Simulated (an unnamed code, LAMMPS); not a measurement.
**A ladder of settings on glassy 55SiO2-9Al2O3-9FeO-9MgO-14CaO-5Na2O (mol %) (63 atoms)**

Aim: see how far forces, energy, pressure and gap of glassy 55SiO2-9Al2O3-9FeO-9MgO-14CaO-5Na2O (mol %) (63 atoms) move when the settings change, and what each change costs. A setting counts as converged where the r.m.s. difference of forces stays under 1 % of the r.m.s. force.

Method: Kohn-Sham DFT, PBE, PAW (set soft_2), plane waves, in the unnamed code.

This is a report of a sequence of runs, with most program output left out.

**1. The structure**

The cell holds 63 atoms: 12 Si, 4 Al, 2 Fe, 2 Mg, 3 Ca, 2 Na and 38 O. Its edges and angles: a = 9.381 Å, b = 9.381 Å, c = 9.381 Å, α = 90.0°, β = 90.0°, γ = 90.0°. 63 atoms (12 Si, 4 Al, 2 Fe, 2 Mg, 3 Ca, 2 Na, 38 O) placed at random at 2.67 g/cm³, melted at 3000 K for 20 ps at fixed volume with the Buckingham and Coulomb pair potential of Guillot and Sator (Geochim. Cosmochim. Acta 71, 1249 (2007)) with the boron terms of Wang et al. (J. Non-Cryst. Solids 498, 294 (2018)). Quenched from 3000 K to 300 K at 10 K/ps and fixed volume, held 10 ps at zero pressure.

What the set-up can't give: The quench rate of 10 K/ps is orders of magnitude faster than experiment, which tends to freeze in extra defects. The network of bonds at the start is that of the classical potential that made the cell, and needn't be the one that DFT or experiment would give. Without a Hubbard term or exact exchange, open shells on Fe are likely too delocalised.

**2. The classical run that made the cell**

A classical potential makes the cell, at a small fraction of what the same run would cost in DFT.

This step: classical MD, Buckingham and Coulomb pair potential of Guillot and Sator (Geochim. Cosmochim. Acta 71, 1249 (2007)) with the boron terms of Wang et al. (J. Non-Cryst. Solids 498, 294 (2018)) (LAMMPS 22 Jul 2025 - Update 4).

File in.lmp:

```
# melt-quench of Si12Al4Fe2Mg2Ca3Na2O38
units metal
atom_style charge
boundary p p p
region box block 0 9.5007 0 9.5007 0 9.5007
create_box 7 box
mass 1 28.0850   # Si
mass 2 26.9815   # Al
mass 3 55.8450   # Fe
mass 4 24.3050   # Mg
mass 5 40.0780   # Ca
mass 6 22.9898   # Na
mass 7 15.9990   # O
create_atoms 1 random 12 554044 NULL overlap 1.5 maxtry 2000
create_atoms 2 random 4 554051 NULL overlap 1.5 maxtry 2000
create_atoms 3 random 2 554058 NULL overlap 1.5 maxtry 2000
create_atoms 4 random 2 554065 NULL overlap 1.5 maxtry 2000
create_atoms 5 random 3 554072 NULL overlap 1.5 maxtry 2000
create_atoms 6 random 2 554079 NULL overlap 1.5 maxtry 2000
create_atoms 7 random 38 554086 NULL overlap 1.5 maxtry 2000
pair_style buck/coul/long 9.0
pair_coeff * * 0.0 1.0 0.0
pair_coeff 1 7 50306.10 0.161 46.2978   # Si-O
pair_coeff 2 7 28538.42 0.172 34.5778   # Al-O
pair_coeff 3 7 13032.93 0.19 0   # Fe-O
pair_coeff 4 7 32652.64 0.178 27.281   # Mg-O
pair_coeff 5 7 155667.70 0.178 42.2597   # Ca-O
pair_coeff 6 7 120303.80 0.17 0   # Na-O
pair_coeff 7 7 9022.79 0.265 85.0921   # O-O
set type 1 charge 1.89
set type 2 charge 1.4175
set type 3 charge 0.945
set type 4 charge 0.945
set type 5 charge 0.945
# [... 23 lines left out ...]
fix md all nvt temp 3000 300 0.1
run 270000 post no
unfix md
thermo 3333
fix md all npt temp 300 300 0.1 iso 0 0 1
run 10000 post no
unfix md
write_dump all custom glass.dump id type xs ys zs modify sort id
```

Launch:

```
$ lmp -in in.lmp -log none -nocite
```

**3. Plane-wave single point**

This run is the reference for what follows, at a cutoff of 420 eV.

File input.yaml:

```yaml
crystal:
  lattice:
    - [9.38109, 0.0, 0.0]
    - [0.0, 9.38109, 0.0]
    - [0.0, 0.0, 9.38109]
  atoms:
    - { symbol: Si, position: [0.09392, 0.77104, 0.13557] }
    - { symbol: Si, position: [0.24837, 0.24517, 0.17992] }
    - { symbol: Si, position: [0.59891, 0.64841, 0.47396] }
    - { symbol: Si, position: [0.57726, 0.37346, 0.66676] }
    - { symbol: Si, position: [0.99016, 0.9675, 0.87507] }
    - { symbol: Si, position: [0.41231, 0.04041, 0.96436] }
    - { symbol: Si, position: [0.46274, 0.73273, 0.89212] }
    - { symbol: Si, position: [0.24066, 0.33561, 0.68721] }
[... 51 atom lines left out ...]
    - { symbol: O, position: [0.80512, 0.54127, 0.07219] }
    - { symbol: O, position: [0.7196, 0.76491, 0.52509] }
    - { symbol: O, position: [0.05282, 0.69911, 0.55633] }
    - { symbol: O, position: [0.55736, 0.06596, 0.0556] }
magnetization:
  spin_polarized: true
kpoints:
  mp_grid: { grid: [2, 2, 2] }
hamiltonian:
  xc: pbe
scf:
  occupations: { method: gaussian, width: 0.025 }
  lower_state_search: "off"
output:
  forces: true
  stress: true
  populations: true
  dos:
    method: { smearing: { sigma: 0.15 } }
    de: 0.1
    projected: { site_lists: { Al: [Al], Ca: [Ca], Fe: [Fe], Mg: [Mg], Na: [Na] } }
  eigenvalues: true
  bader: true
  write_density: true
  write_potential: true
  volumetric_format: npy
  elf: true
```

Launch:

```
$ dft run input.yaml --threads 4 --pin off --max-ram 15872MiB --backend cpu --events-out ev --progress --plain --runs-dir out
```

It took 6.7 min on 4 threads of Arm Neoverse V2, shared host; peak memory 5.6 GiB; 26 min of CPU time.

The run gave:

```yaml
free_energy: -52640.5436 eV
free_energy_per_atom: -835.5642 eV/atom
scf_cycles: 42
pressure: 0.7506 GPa
r_m_s_force_component: 0.9966 eV/Å
longest_force: 3.989 eV/Å
fermi_energy: 6.637 eV
spacing_of_highest_filled_and_lowest_empty_level: 0.1612 eV
total_moment: -8 μB
absolute_moment: 8.079 μB
spilling_of_the_projection: 0.01108
```

The r.m.s. force component of 1.00 eV/Å and the pressure of 0.75 GPa set the scale for the differences below.

**4. Cutoff 200 eV**

A lower cutoff means fewer plane waves; the question is what that does to the forces. It goes from 420 to 200 eV.

input.yaml, the sections that differ from step 3:

```yaml
output:
  forces: true
  stress: true
  populations: intrinsic
  dos:
    method: { smearing: { sigma: 0.1 } }
    de: 0.1
    projected: { site_lists: { Al: [Al], Ca: [Ca], Fe: [Fe], Mg: [Mg], Na: [Na] } }
  eigenvalues: true
basis:
  ecutwfc: "200 eV"
# crystal, magnetization, kpoints, hamiltonian, scf: as in step 3
```

Elapsed: 95 s, on 4 threads; peak memory 2.2 GiB; 6.2 min of CPU time.

The program notes that the cutoff lies under the one recommended for these potentials.

Forces differ from the reference by 343 meV/Å r.m.s., 34 % of their size, far over a tolerance of 1 %; the energy by +4686 meV/atom, the pressure by +4.0 GPa and the gap by -0.11 eV. The setting is coarser than the default on purpose.

**5. Cutoff 600 eV**

The basis is enlarged, to see how much basis error the reference still holds. It goes from 420 to 600 eV.

Changes to input.yaml since step 4:

```diff
@@ -21,3 +21,3 @@
   dos:
-    method: { smearing: { sigma: 0.1 } }
+    method: { smearing: { sigma: 0.08 } }
     de: 0.1
@@ -26,2 +26,2 @@
 basis:
-  ecutwfc: "200 eV"
+  ecutwfc: "600 eV"
```

It took 7.3 min on 4 threads; peak memory 8.9 GiB.

Forces differ from the reference by 0.43 meV/Å r.m.s., 0.043 % of their size, well within a tolerance of 1 %; the energy by -3.7 meV/atom.

**6. K-mesh 3×3×3**

A denser mesh tests the sampling of the Brillouin zone.

input.yaml, the sections that differ from step 5:

```yaml
kpoints:
  mp_grid: { grid: [3, 3, 3] }
output:
  forces: true
  stress: true
  populations: true
  dos:
    method: { smearing: { sigma: 0.15 } }
    de: 0.1
    projected: { site_lists: { Al: [Al], Ca: [Ca], Fe: [Fe], Mg: [Mg], Na: [Na] } }
  eigenvalues: true
# crystal, magnetization, hamiltonian, scf: as in step 5
# basis: removed
```

It took 17 min on 4 threads; peak memory 6.8 GiB.

Forces differ from the reference by 0.15 meV/Å r.m.s., 0.015 % of their size, well within a tolerance of 1 %. It took 17 min and 53 cycles; the reference's time can't be set against it, since the two runs asked for unlike analyses.

**7. Dispersion D3(BJ)**

Semilocal functionals miss long-range dispersion, so a term for it is added. Such a term doesn't depend on the density, so the levels stay.

This step: Kohn-Sham DFT, PBE+D3(BJ), PAW (set soft_2), plane waves (unnamed code).

Changes to input.yaml since step 6:

```diff
@@ -10,5 +10,6 @@
 kpoints:
-  mp_grid: { grid: [3, 3, 3] }
+  mp_grid: { grid: [2, 2, 2] }
 hamiltonian:
   xc: pbe
+  dispersion: d3bj
 scf:
```

Wall time 4.3 min (4 threads); peak memory 5.6 GiB.

Forces differ from the reference by 8.2 meV/Å r.m.s., 0.82 % of their size; the pressure by -2.1 GPa.

**8. Accuracy high**

The program's preset is set to high. The cutoff stays at 420 eV, so this doesn't test the plane-wave basis.

This step: Kohn-Sham DFT, PBE, PAW (set soft_2), plane waves (unnamed code).

Changes to input.yaml since step 7:

```diff
@@ -13,3 +13,2 @@
   xc: pbe
-  dispersion: d3bj
 scf:
@@ -22,3 +21,3 @@
   dos:
-    method: { smearing: { sigma: 0.15 } }
+    method: { smearing: { sigma: 0.08 } }
     de: 0.1
@@ -26 +25,2 @@
   eigenvalues: true
+accuracy: high
```

Run time: 4.2 min. Hardware: 4 threads; peak memory 5.5 GiB.

Forces differ from the reference by 0.026 meV/Å r.m.s., 0.0026 % of their size, well within a tolerance of 1 %.

**9. Γ point alone**

Dropping to Γ tests how far the cell itself samples the zone.

Changes to input.yaml since step 8:

```diff
@@ -10,3 +10,3 @@
 kpoints:
-  mp_grid: { grid: [2, 2, 2] }
+  mp_grid: { grid: [1, 1, 1] }
 hamiltonian:
@@ -19,3 +19,3 @@
   stress: true
-  populations: true
+  populations: intrinsic
   dos:
@@ -25,2 +25 @@
   eigenvalues: true
-accuracy: high
```

Run time: 37 s. Hardware: 4 threads; peak memory 1.5 GiB; 2.4 min of CPU time.

Forces differ from the reference by 9.6 meV/Å r.m.s., 0.97 % of their size, within a tolerance of 1 %; the energy by +2.3 meV/atom, the pressure by -0.027 GPa and the gap by +0.022 eV. The setting is coarser than the default on purpose.

**10. What each setting buys**

Differences are against the plane-wave reference (Kohn-Sham DFT, PBE, PAW (set soft_2), plane waves), whose r.m.s. force component is 0.997 eV/Å. Energies are set beside the reference only for runs with its functional, potentials and electron count. The program adds a Pulay correction for the finite basis to its stress, so pressure follows the cutoff otherwise than in a code without one. Times are for 4 threads of Arm Neoverse V2, shared host. The reference's time includes Bader charges, ELF and grids, which some other runs skip.

```tsv
run	Δ force, r.m.s. (meV/Å)	share of r.m.s. force (%)	Δ energy (meV/atom)	Δ pressure (GPa)	Δ gap (eV)	cycles	time	host memory (GiB)	moment (μB)
reference	-	-	-	-	-	42	6.7 min	5.6	-8.0
cutoff 200 eV	343	34.4	4686	4.02	-0.109	45	95 s	2.2	-8.0
cutoff 600 eV	0.426	0.0427	-3.70	0.0061	0.0022	44	7.3 min	8.9	-8.0
k-mesh 3×3×3	0.147	0.0147	-0.0195	5.0e-4	0.0017	53	17 min	6.8	-8.0
dispersion D3(BJ)	8.21	0.824	-	-2.14	0	42	4.3 min	5.6	-8.0
accuracy high	0.026	0.0026	0	0	-1.0e-4	46	4.2 min	5.5	-8.0
Γ point alone	9.64	0.967	2.30	-0.0269	0.0224	56	37 s	1.5	-8.0
```

**11. What the reference run shows**

With the settings judged, the reference run is read for its physics.

Length of the force by element:

```tsv
element	coordination	atoms	mean length of the force (eV/Å)	spread	least	most
Al	all	4	2.34	0.934	0.767	3.06
Ca	all	3	0.996	0.370	0.503	1.40
Fe	all	2	2.00	0.602	1.40	2.60
Mg	all	2	1.18	0.111	1.07	1.29
Na	all	2	0.898	0.0184	0.880	0.916
O	all	38	1.27	0.646	0.286	2.67
Si	all	12	2.15	1.04	0.123	3.99
```

Löwdin charges by element (they lack the spilled electrons, 0.068 e an atom on average):

```tsv
element	coordination	atoms	mean charge (e)	spread	least	most
Al	all	4	1.27	0.0115	1.25	1.28
Ca	all	3	1.77	0.0085	1.76	1.78
Fe	all	2	1.26	0.0259	1.24	1.29
Mg	all	2	1.64	0.0055	1.63	1.64
Na	all	2	0.816	0.0016	0.814	0.817
O	all	38	-0.888	0.0825	-1.05	-0.766
Si	all	12	1.69	0.0484	1.57	1.75
```

Magnetic moments by element:

```tsv
element	coordination	atoms	mean moment (μB)	spread	least	most
Al	all	4	0	1.0e-4	-1.0e-4	1.0e-4
Ca	all	3	-6.0e-4	7.0e-4	-0.0016	1.0e-4
Fe	all	2	-3.25	0.0552	-3.30	-3.19
Mg	all	2	-5.0e-4	2.0e-4	-6.0e-4	-3.0e-4
Na	all	2	1.0e-4	1.0e-4	0	1.0e-4
O	all	38	-0.0117	0.0215	-0.0867	0
Si	all	12	-8.0e-4	9.0e-4	-0.0024	1.0e-4
```

Bader charges by element:

```tsv
element	coordination	atoms	mean Bader charge (e)	spread	least	most
Al	all	4	2.54	0.0027	2.53	2.54
Ca	all	3	1.62	0.0174	1.60	1.64
Fe	all	2	1.36	0.0182	1.34	1.38
Mg	all	2	1.73	0.0047	1.73	1.74
Na	all	2	0.886	0.003	0.883	0.889
O	all	38	-1.63	0.0464	-1.70	-1.51
Si	all	12	3.26	0.0159	3.24	3.29
```

Density of states as counts of states in windows of 1 eV (from the Fermi level), total and the larger projections:

```tsv
from (eV)	to (eV)	total up	total down	Fe d
-14	-13	0.0	0.0	0.0
-13	-12	0.9	0.9	0.0
-12	-11	1.2	1.2	0.0
-11	-10	3.8	3.8	0.0
-10	-9	5.9	5.9	0.0
-9	-8	6.1	6.3	0.1
-8	-7	10.5	11.1	0.3
-7	-6	15.9	15.8	0.5
-6	-5	18.1	19.2	1.0
-5	-4	21.5	22.4	1.8
-4	-3	17.6	18.2	2.3
-3	-2	11.9	16.2	3.4
-2	-1	0.4	3.0	1.5
-1	0	2.0	0.0	1.9
0	1	6.0	0.0	5.2
1	2	2.7	1.1	1.6
2	3	2.4	2.6	0.1
3	4	10.1	10.2	0.1
4	5	11.3	11.4	0.1
```

Between -26 and -14 eV lie 106 more states.

The stored curve holds about 346 of the 388 electrons; the rest, give or take the few that broadening carries across the Fermi level, lie in deeper levels below its range.

Not all projections were asked for or kept, so they needn't add up to the total.

The levels nearest the highest filled one (over half full), pooled over k-points and spins:

```tsv
level less the highest filled one (eV)	occupation
-0.0049	1
-0.0047	1
-0.0016	1
-0.0012	1
-4.0e-4	1
0	1
0.161	0
0.162	0
0.163	0
0.163	0
0.166	0
0.166	0
```

Spin density in the ab plane at fractional z = 0.194, with atoms of Si and Fe and Mg and O within 0.2 Å of it.

Ten even steps from '_' (-4.9 e/Å³) to '@' (0.0 e/Å³), each cell a mean:
```
@@@@@@@@@@@@@@@@@@@@@@@@@@@@@@@@@@@@@@@@@@@@@@@@@@@@
@@@@@@@@@@@@@@@@@@@@@@@@@@@@@@@@@@@@@@@@@@@@@@@@@@@@
@@@@@@@@@@@@@@@@@@@@@@@@@@@@@@@@@@@@@@@@@@@@@@@@@@@@
@@@@@@@@@@@@@@@@@@@@@@@@@@@@@@@@@@@@@@@@@@@@@@@@@@@@
@@@@@@@@@@@@@@@@@@@@@@@@@@@@@@@@@@@@@@@@@@@@@@@@@@@@
@@@@@@@@@@@@@@@@@@@@@@@@@@@@@@@@@@@@@@@@@@@@@@@@@@@@
@@@@@@@@@@@@@@@@@@@@@@@@@@@@@@@@@@@@@@@@@@@@@@@@@@@@
@@@@@@@@@@@@@@@@@@@@@@@@@@@@@@@@@@@@@@@@@@@@@@@@@@@@
@@@@@@@@@@@@@@@@@@####@@@@@@@@@@@@@@@@@@@@@@@@@@@@@@
@@@@@@@@@@@@@@@@##__..%%@@@@@@@@@@@@@@@@@@@@@@@@@@@@
@@@@@@@@@@@@@@@@**__::%%@@@@@@@@@@@@@@@@@@@@@@@@@@@@
@@@@@@@@@@@@@@@@%%##%%@@@@@@@@@@@@@@@@@@@@@@@@@@@@@@
@@@@@@@@@@@@@@@@@@@@@@@@@@@@@@@@@@@@@@@@@@@@@@@@@@@@
@@@@@@@@@@@@@@@@@@@@@@@@@@@@@@@@@@@@@@@@@@@@@@@@@@@@
@@@@@@@@@@@@@@@@@@@@@@@@@@@@@@@@@@@@@@@@@@@@@@@@@@@@
@@@@@@@@@@@@@@@@@@@@@@@@@@@@@@@@@@@@@@@@@@@@@@@@@@@@
@@@@@@@@@@@@@@@@@@@@@@@@@@@@@@@@@@@@@@@@@@@@@@@@@@@@
@@@@@@@@@@@@@@@@@@@@@@@@@@@@@@@@@@@@@@@@@@@@@@@@@@@@
@@@@@@@@@@@@@@@@@@@@@@@@@@@@@@@@@@@@@@@@@@@@@@@@@@@@
@@@@@@@@@@@@@@@@@@@@@@@@@@@@@@@@@@@@@@@@@@@@@@@@@@@@
@@@@@@@@@@@@@@@@@@@@@@@@@@@@@@@@@@@@@@@@@@@@@@@@@@@@
@@@@@@@@@@@@@@@@@@@@@@@@@@@@@@@@@@@@@@@@@@@@@@@@@@@@
@@@@@@@@@@@@@@@@@@@@@@@@@@@@@@@@@@@@@@@@@@@@@@@@@@@@
@@@@@@@@@@@@@@@@@@@@@@@@@@@@@@@@@@@@@@@@@@@@@@@@@@@@
```
Columns run along a (9.4 Å), rows up along b (9.4 Å). Atoms in or near the plane, at fractional coordinates: Si at (0.25, 0.25), Si at (0.63, 0.99), Fe at (0.37, 0.57), Mg at (0.98, 0.51), O at (0.20, 0.88), O at (0.37, 0.36).

ELF in the ab plane at fractional z = 0.194, with atoms of Si and Fe and Mg and O within 0.2 Å of it. It is the smooth field of the valence electrons, not physical close to the nuclei.

Values, 13 rows by 16 columns, each cell a mean:
```
0.03 0.30 0.68 0.75 0.60 0.15 0.13 0.35 0.41 0.18 0.31 0.41 0.21 0.05 0.01 0.01
0.15 0.45 0.78 0.63 0.79 0.29 0.06 0.22 0.21 0.26 0.69 0.79 0.63 0.13 0.06 0.16
0.64 0.27 0.65 0.73 0.57 0.16 0.02 0.02 0.03 0.16 0.55 0.74 0.53 0.09 0.46 0.70
0.74 0.31 0.20 0.19 0.09 0.07 0.07 0.04 0.06 0.14 0.17 0.23 0.16 0.15 0.71 0.79
0.28 0.18 0.21 0.10 0.12 0.35 0.38 0.13 0.14 0.41 0.43 0.10 0.10 0.09 0.31 0.46
0.23 0.08 0.12 0.07 0.18 0.63 0.70 0.30 0.13 0.33 0.37 0.14 0.30 0.29 0.08 0.27
0.33 0.04 0.04 0.04 0.10 0.26 0.29 0.16 0.06 0.07 0.07 0.10 0.33 0.32 0.13 0.35
0.17 0.41 0.29 0.08 0.41 0.71 0.72 0.57 0.09 0.05 0.05 0.03 0.12 0.11 0.02 0.08
0.65 0.80 0.71 0.29 0.60 0.69 0.65 0.75 0.13 0.18 0.19 0.01 0.01 0.01 0.01 0.14
0.56 0.68 0.59 0.20 0.23 0.55 0.59 0.41 0.05 0.02 0.03 0.09 0.17 0.07 0.01 0.13
0.10 0.13 0.19 0.25 0.18 0.16 0.08 0.03 0.03 0.05 0.17 0.50 0.59 0.40 0.07 0.01
0.00 0.02 0.11 0.17 0.13 0.09 0.03 0.03 0.14 0.18 0.36 0.71 0.75 0.58 0.18 0.01
0.00 0.03 0.08 0.09 0.06 0.04 0.05 0.11 0.21 0.16 0.22 0.55 0.51 0.31 0.08 0.00
```
Columns run along a (9.4 Å), rows up along b (9.4 Å). Atoms in or near the plane, at fractional coordinates: Si at (0.25, 0.25), Si at (0.63, 0.99), Fe at (0.37, 0.57), Mg at (0.98, 0.51), O at (0.20, 0.88), O at (0.37, 0.36).

Mean Löwdin charges: Al +1.27, Ca +1.77, Fe +1.26, Mg +1.64, Na +0.82, O -0.89 e (they miss 1.1 % of the electrons, so they add up to more than the cell's charge). The cell holds a total moment of -8.00 μB; no search proves this magnetic order the lowest. Mean Bader charges: Al +2.54, Ca +1.62, Fe +1.36, Mg +1.73, Na +0.89, O -1.63, Si +3.26 e.

(Part 1 of 2 ends here.)

[Logs are printed without paths, hosts, clocks, repeated set-up lines and the standing remarks that a program may print on its own settings, such as how far it seeks lower states.]

[Hosts, paths, dates, database ids (printed as entryN), source tags and the programs' standing remarks are cut or masked in the printed files.]
